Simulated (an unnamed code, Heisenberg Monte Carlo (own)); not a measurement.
# MnFeAs: the spin model worked by hand

The couplings of MnFeAs come from one DFT run. What ordering temperature do they give in mean field, and can the program's values be reproduced by hand?

Program: the unnamed code. Level of theory: PBEsol; plane-wave spin-polarised DFT, collinear, default PAW files, exchange couplings from one run's states. Results are calculated unless marked as measured.

In doubt: couplings from runs with rigid moments are approximate, which bears on exchange couplings and what follows from them.

## (1) The structure

The structure is tetragonal, space group P4/nmm (No. 129). Conventional cell: a = 3.743 Å, b = 3.743 Å, c = 5.995 Å, α = 90.00°, β = 90.00°, γ = 90.00°. Nearest to Mn lie 5 As at 2.50 to 2.68 Å and 4 Fe at 2.72 Å. Fe has 4 As at 2.41 Å and 4 Fe at 2.65 Å and 4 Mn at 2.72 Å nearest. Nearest to As lie 4 Fe at 2.41 Å and 5 Mn at 2.50 to 2.68 Å. Farther neighbours are not listed.

Structure file:

```cif
data_structure
_symmetry_space_group_name_H-M 'P4/nmm:1'
_symmetry_Int_Tables_number 129
_cell_length_a 3.7429
_cell_length_b 3.7429
_cell_length_c 5.9947
_cell_angle_alpha 90.000
_cell_angle_beta 90.000
_cell_angle_gamma 90.000
_cell_volume 83.98
loop_
_atom_site_label
_atom_site_type_symbol
_atom_site_symmetry_multiplicity
_atom_site_Wyckoff_symbol
_atom_site_fract_x
_atom_site_fract_y
_atom_site_fract_z
_atom_site_occupancy
Mn1 Mn 2 c 0.00000 0.50000 0.32930 1
Fe1 Fe 2 a 0.00000 0.00000 0.00000 1
As1 As 2 c 0.00000 0.50000 0.74600 1
```

## (2) Given

Contents of input.yaml:

```yaml
crystal:
  lattice:
    - [3.7429, 0.0, 0.0]
    - [0.0, 3.7429, 0.0]
    - [0.0, 0.0, 11.9894]
  atoms:
    - { symbol: Mn, position: [0.0, 0.5, 0.16465], spin: 3.2 }
    - { symbol: Mn, position: [0.0, 0.5, 0.66465], spin: -3.2 }
    - { symbol: Mn, position: [0.5, 0.0, 0.33535], spin: -3.2 }
    - { symbol: Mn, position: [0.5, 0.0, 0.83535], spin: 3.2 }
    - { symbol: Fe, position: [0.0, 0.0, 0.0] }
    - { symbol: Fe, position: [0.0, 0.0, 0.5] }
    - { symbol: Fe, position: [0.5, 0.5, 0.0] }
    - { symbol: Fe, position: [0.5, 0.5, 0.5] }
    - { symbol: As, position: [0.0, 0.5, 0.373] }
    - { symbol: As, position: [0.0, 0.5, 0.873] }
    - { symbol: As, position: [0.5, 0.0, 0.127] }
    - { symbol: As, position: [0.5, 0.0, 0.627] }
magnetization:
  spin_polarized: true
kpoints:
  mp_grid: { grid: [12, 12, 4] }
  band_path:
    path:
      - [0.0, 0.0, 0.0]
      - [0.0, 0.5, 0.0]
      - [0.5, 0.5, 0.0]
      - [0.0, 0.0, 0.0]
      - [0.0, 0.0, 0.5]
      - [0.0, 0.5, 0.5]
      - [0.5, 0.5, 0.5]
    npoints: 11
hamiltonian:
  xc: pbesol
scf:
  occupations: { method: fermi_dirac, width: 0.15 }
  lower_state_search: "off"
output:
  write_bands: true
  eigenstates:
    nscf_kmesh: { grid: [12, 12, 4] }
    top_band: c184
    exchange_couplings: { magnetic: [{ species: Mn }] }
checkpoint:
  read: ground.run
```

Command:

```
> dft run input.yaml --threads 4 --pin off --max-ram 15360MiB --backend cpu --events-out ev --progress --plain --runs-dir out
```

Numbers of over 12 decimals in the logs are rounded to 6 here.

Log:

```text
[...]
k-point 0 ↑: bands = [... 88 lower, 15.8490, 15.8974, 16.0773, 16.0773, 16.4623, 16.6521, 16.7062, 16.7062, ... 25 higher]
  k-point 1 ↑: bands = [... 88 lower, 15.8624, 15.8999, 16.0216, 16.0216, 16.4618, 16.6525, 16.7460, 16.8050, ... 25 higher]
  k-point 2 ↑: bands = [... 88 lower, 15.8727, 15.9042, 15.9733, 15.9733, 16.4614, 16.6528, 16.7460, 16.8047, ... 25 higher]
  k-point 83 ↓: bands = [... 88 lower, 15.3093, 15.3093, 15.4040, 15.4040, 16.0254, 16.0254, 16.5192, 16.5192, ... 25 higher]
[key lines of the parts left out:]
SCF converged after 3 iterations
Magnetization: -0.0004 μB (91.9998 up, 92.0002 down)
Free energy (F): -52524.550687 eV
Fermi energy:    16.017009 eV
```

It took 22 min on 4 threads of Arm Neoverse V1, shared host; peak memory 10 GiB.

No rotation is typed; constrained moments failed or did not fit here, and the run fell back to rigid ones.

This run about the antiferromagnetic state, at rigid moments, gave the couplings below. The convention is E = −Σ J_ij e_i·e_j over ordered pairs of unit vectors, so every pair counts twice and J > 0 favours parallel moments. The Mn atoms that carry the moments see the same couplings, so one of them stands for all; s is +1 for neighbours whose moment is parallel in this state and −1 for opposed ones.

```csv
distance (Å),neighbours z,s,J (meV)
3.35,4,-1,-15.5
3.74,4,+1,2.96
4.75,4,+1,3.9
5.29,4,+1,1.04
5.99,2,-1,-0.0037
6.26,8,-1,0.386
7.07,8,-1,0.773
7.11,8,+1,1.5
```

Shells beyond 7.11 Å are left out: from this cut on the running sum stays, over the next shells, within 2.5 % of the sum out to 10.0 Å, so closeness to the program's value is partly built in; the exercise shows the formula.

## (3) The molecular field

In mean field each spin sees h = 2 J₀ m along its own direction, with J₀ = Σ z s J (the 2 comes from counting each pair twice). For classical unit spins m = coth x − 1/x with x = h/k_BT, which is x/3 for small x, so order sets in at k_BT = 2 J₀/3.

| distance (Å) | z × s × J | term (meV) | running J₀ (meV) | 2 J₀/3k_B (K) |
| --- | --- | --- | --- | --- |
| 3.35 | 4 × (-1) × (-15.5) | 62 | 62 | 480 |
| 3.74 | 4 × (+1) × (2.96) | 11.8 | 73.8 | 571 |
| 4.75 | 4 × (+1) × (3.9) | 15.6 | 89.4 | 692 |
| 5.29 | 4 × (+1) × (1.04) | 4.16 | 93.6 | 724 |
| 5.99 | 2 × (-1) × (-0.0037) | 0.0074 | 93.6 | 724 |
| 6.26 | 8 × (-1) × (0.386) | -3.09 | 90.5 | 700 |
| 7.07 | 8 × (-1) × (0.773) | -6.18 | 84.3 | 652 |
| 7.11 | 8 × (+1) × (1.5) | 12 | 96.3 | 745 |

With k_B = 0.08617 meV/K: T = 2 × 96.34 / (3 × 0.08617) = 745 K. The program, summing all shells, gives 749 K.

## (4) Energies of other orders

The energy of a collinear order is −Σ z s J a spin, with the signs s of that order. Summed by program over every pair out to 10.0 Å, against the free energies of self-consistent runs at a smearing of 0.15 eV (meV a magnetic atom, above «antiferro q=(0,0,1/2) +−−+−+−+»; q in fractions of the reciprocal vectors of the smallest cell):

| typed order | from the couplings | self-consistent | largest moment (μB) |
| --- | --- | --- | --- |
| antiferro q=(0,0,1/2) +−−++−+− | 0 | 1.20 | 3.19 |
| ferro ++++ | 105 | 89.4 | 3.17 |

## (5) What came out

| Property | Result |
| --- | --- |
| J₀ from the table | 96.3 meV |
| mean-field temperature by hand | 745 K |
| mean-field temperature of the program | 749 K |

The table gives J₀ = 96.3 meV and a mean-field temperature of 745 K, 0.48 % from the program's value. Summed by distance, the neighbours at 3.35 Å support the order most, with 62 meV. The negative terms, 2 of 8, work against the order and lower J₀ by 9.27 meV together. The couplings miss the energies of the other orders by up to 100 %; leaving out the last 1 Å of pairs moves the sums by up to 2.76 meV. Fluctuations lower the estimate: 548 K by Tyablikov, 547 K by Monte Carlo (own code), smoothed heat-capacity peak and 599 K by its susceptibility peak, against 749 K in mean field.

Caveats: Couplings at another state differ pair by pair by 28 % of their summed size (both at rigid moments), so a Heisenberg model is only rough here. In sibling runs with other settings (the functional; 2 of 2 at rigid moments) the mean-field temperature, where this order stays the lowest by its couplings, runs from 656 to 762 K. This exercise is set only for crystals whose listed pairs give the program's mean-field value within 4 %, so that agreement is no test of the method. Temperatures are for classical spins of fixed length. Couplings at rigid moments can miss size and sign. The cell is a database entry; whether it is the phase that this substance takes at low temperature was not checked, so the results belong to this structure alone. The program's own search for lower states was off in the run that this rests on.

[Logs and program files are shortened in this print: banners, set-up blocks, solver, clock and traceback lines can be left out without a mark of their own.]

[Logs are printed without paths, hosts, clocks, repeated set-up lines and the standing remarks that a program may print on its own settings, such as how far it seeks lower states.]

[Hosts, paths, dates, database ids (printed as entryN), source tags and the programs' standing remarks are cut or masked in the printed files.]

[Where a cell is said to come from a database of computed structures, the database is the Materials Project.]
